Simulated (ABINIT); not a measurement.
Two runs on BN (Qingsongite).

It takes space group F-43m (No. 216, cubic). The conventional cell has a = 3.615 Å, b = 3.615 Å, c = 3.615 Å, α = 90.00°, β = 90.00°, γ = 90.00°. Nearest to B lie 4 N at 1.57 Å. Nearest to N lie 4 B at 1.57 Å. Farther neighbours and most contacts between anions are not listed.

```xyz
2
Lattice="0.0000 1.8075 1.8075 1.8075 0.0000 1.8075 1.8075 1.8075 0.0000" Properties=species:S:1:pos:R:3 pbc="T T T"
B     0.0000    0.0000    0.0000
N     0.9037    0.9038    0.9037
```

The cell and positions come from the Crystallography Open Database and are kept as given unless a step says otherwise.

The first (ABINIT, G0W0 on PBE, norm-conserving files, 6×6×6 mesh, 91 bands, screening to 261.2 eV, Godby-Needs plasmon pole) moved the gap on the mesh from 4.53 eV to 6.04 eV.

Q: What gap does the second give (ABINIT, evGW on PBE, norm-conserving files, 6×6×6 mesh, 91 bands, screening to 261.2 eV, Godby-Needs plasmon pole, carried to self-consistency)?

6.63 eV, that is +0.59 eV from the first. Updating W too weakens the screening and widens the gap further.

The 6×6×6 mesh is coarse for this cell, which bears on the long-range parts of exchange and screening.

In the updated screening the q = 0 part is built from Kohn-Sham bands under a rigid shift, the other q from the quasiparticle levels.

Measured cost of this study's runs, whether or not they are used above (ABINIT, PBE, BN, 2 atoms, cutoff 36 Ha), all on 4 MPI ranks of Intel Xeon 6975P-C (Granite Rapids), shared host:

| run | k-mesh | bands | screening cutoff | frequencies | runs | wall time |
| --- | --- | --- | --- | --- | --- | --- |
| SCF | 10×10×10 | – | – | – | 1 | 3.2 s |
| states at fixed density | 6×6×6 | 99 | – | – | 1 | 3.1 s |
| screening | 6×6×6 | 91 | 9.6 Ha | plasmon pole | 1 | 8.8 s |
| G0W0 self-energy | 6×6×6 | 91 | 9.6 Ha | plasmon pole | 1 | 3.6 s |
| screening, one cycle | 6×6×6 | 91 | 9.6 Ha | plasmon pole | 6 | 1.8 to 9 s each |
| evGW self-energy, one cycle | 6×6×6 | 91 | 9.6 Ha | plasmon pole | 3 | 97 to 98 s each |

Each time is that of one step. Some steps read the files of earlier runs, which need not all be listed here.

[Paths, hosts, dates, memory and timing lines, banners, echoed tables and standing remarks are left out of the program output.]

[Logs are printed without paths, hosts, clocks, repeated set-up lines and the standing remarks that a program may print on its own settings, such as how far it seeks lower states.]

[Runs of the session that timed out or met a known fault of the program may be left out.]

[Hosts, paths, dates, database ids (printed as entryN), source tags and the programs' standing remarks are cut or masked in the printed files.]

[G0W0 gaps are taken among the corrected bands and points alone; a level outside them can change the order at an edge.]

[Where the unnamed code stands beside ABINIT at settings called matched, ABINIT's density can come from a denser mesh and the files from another edition; pairs whose starting gaps differed by over 0.03 eV were left out, so agreement reads better than it is.]
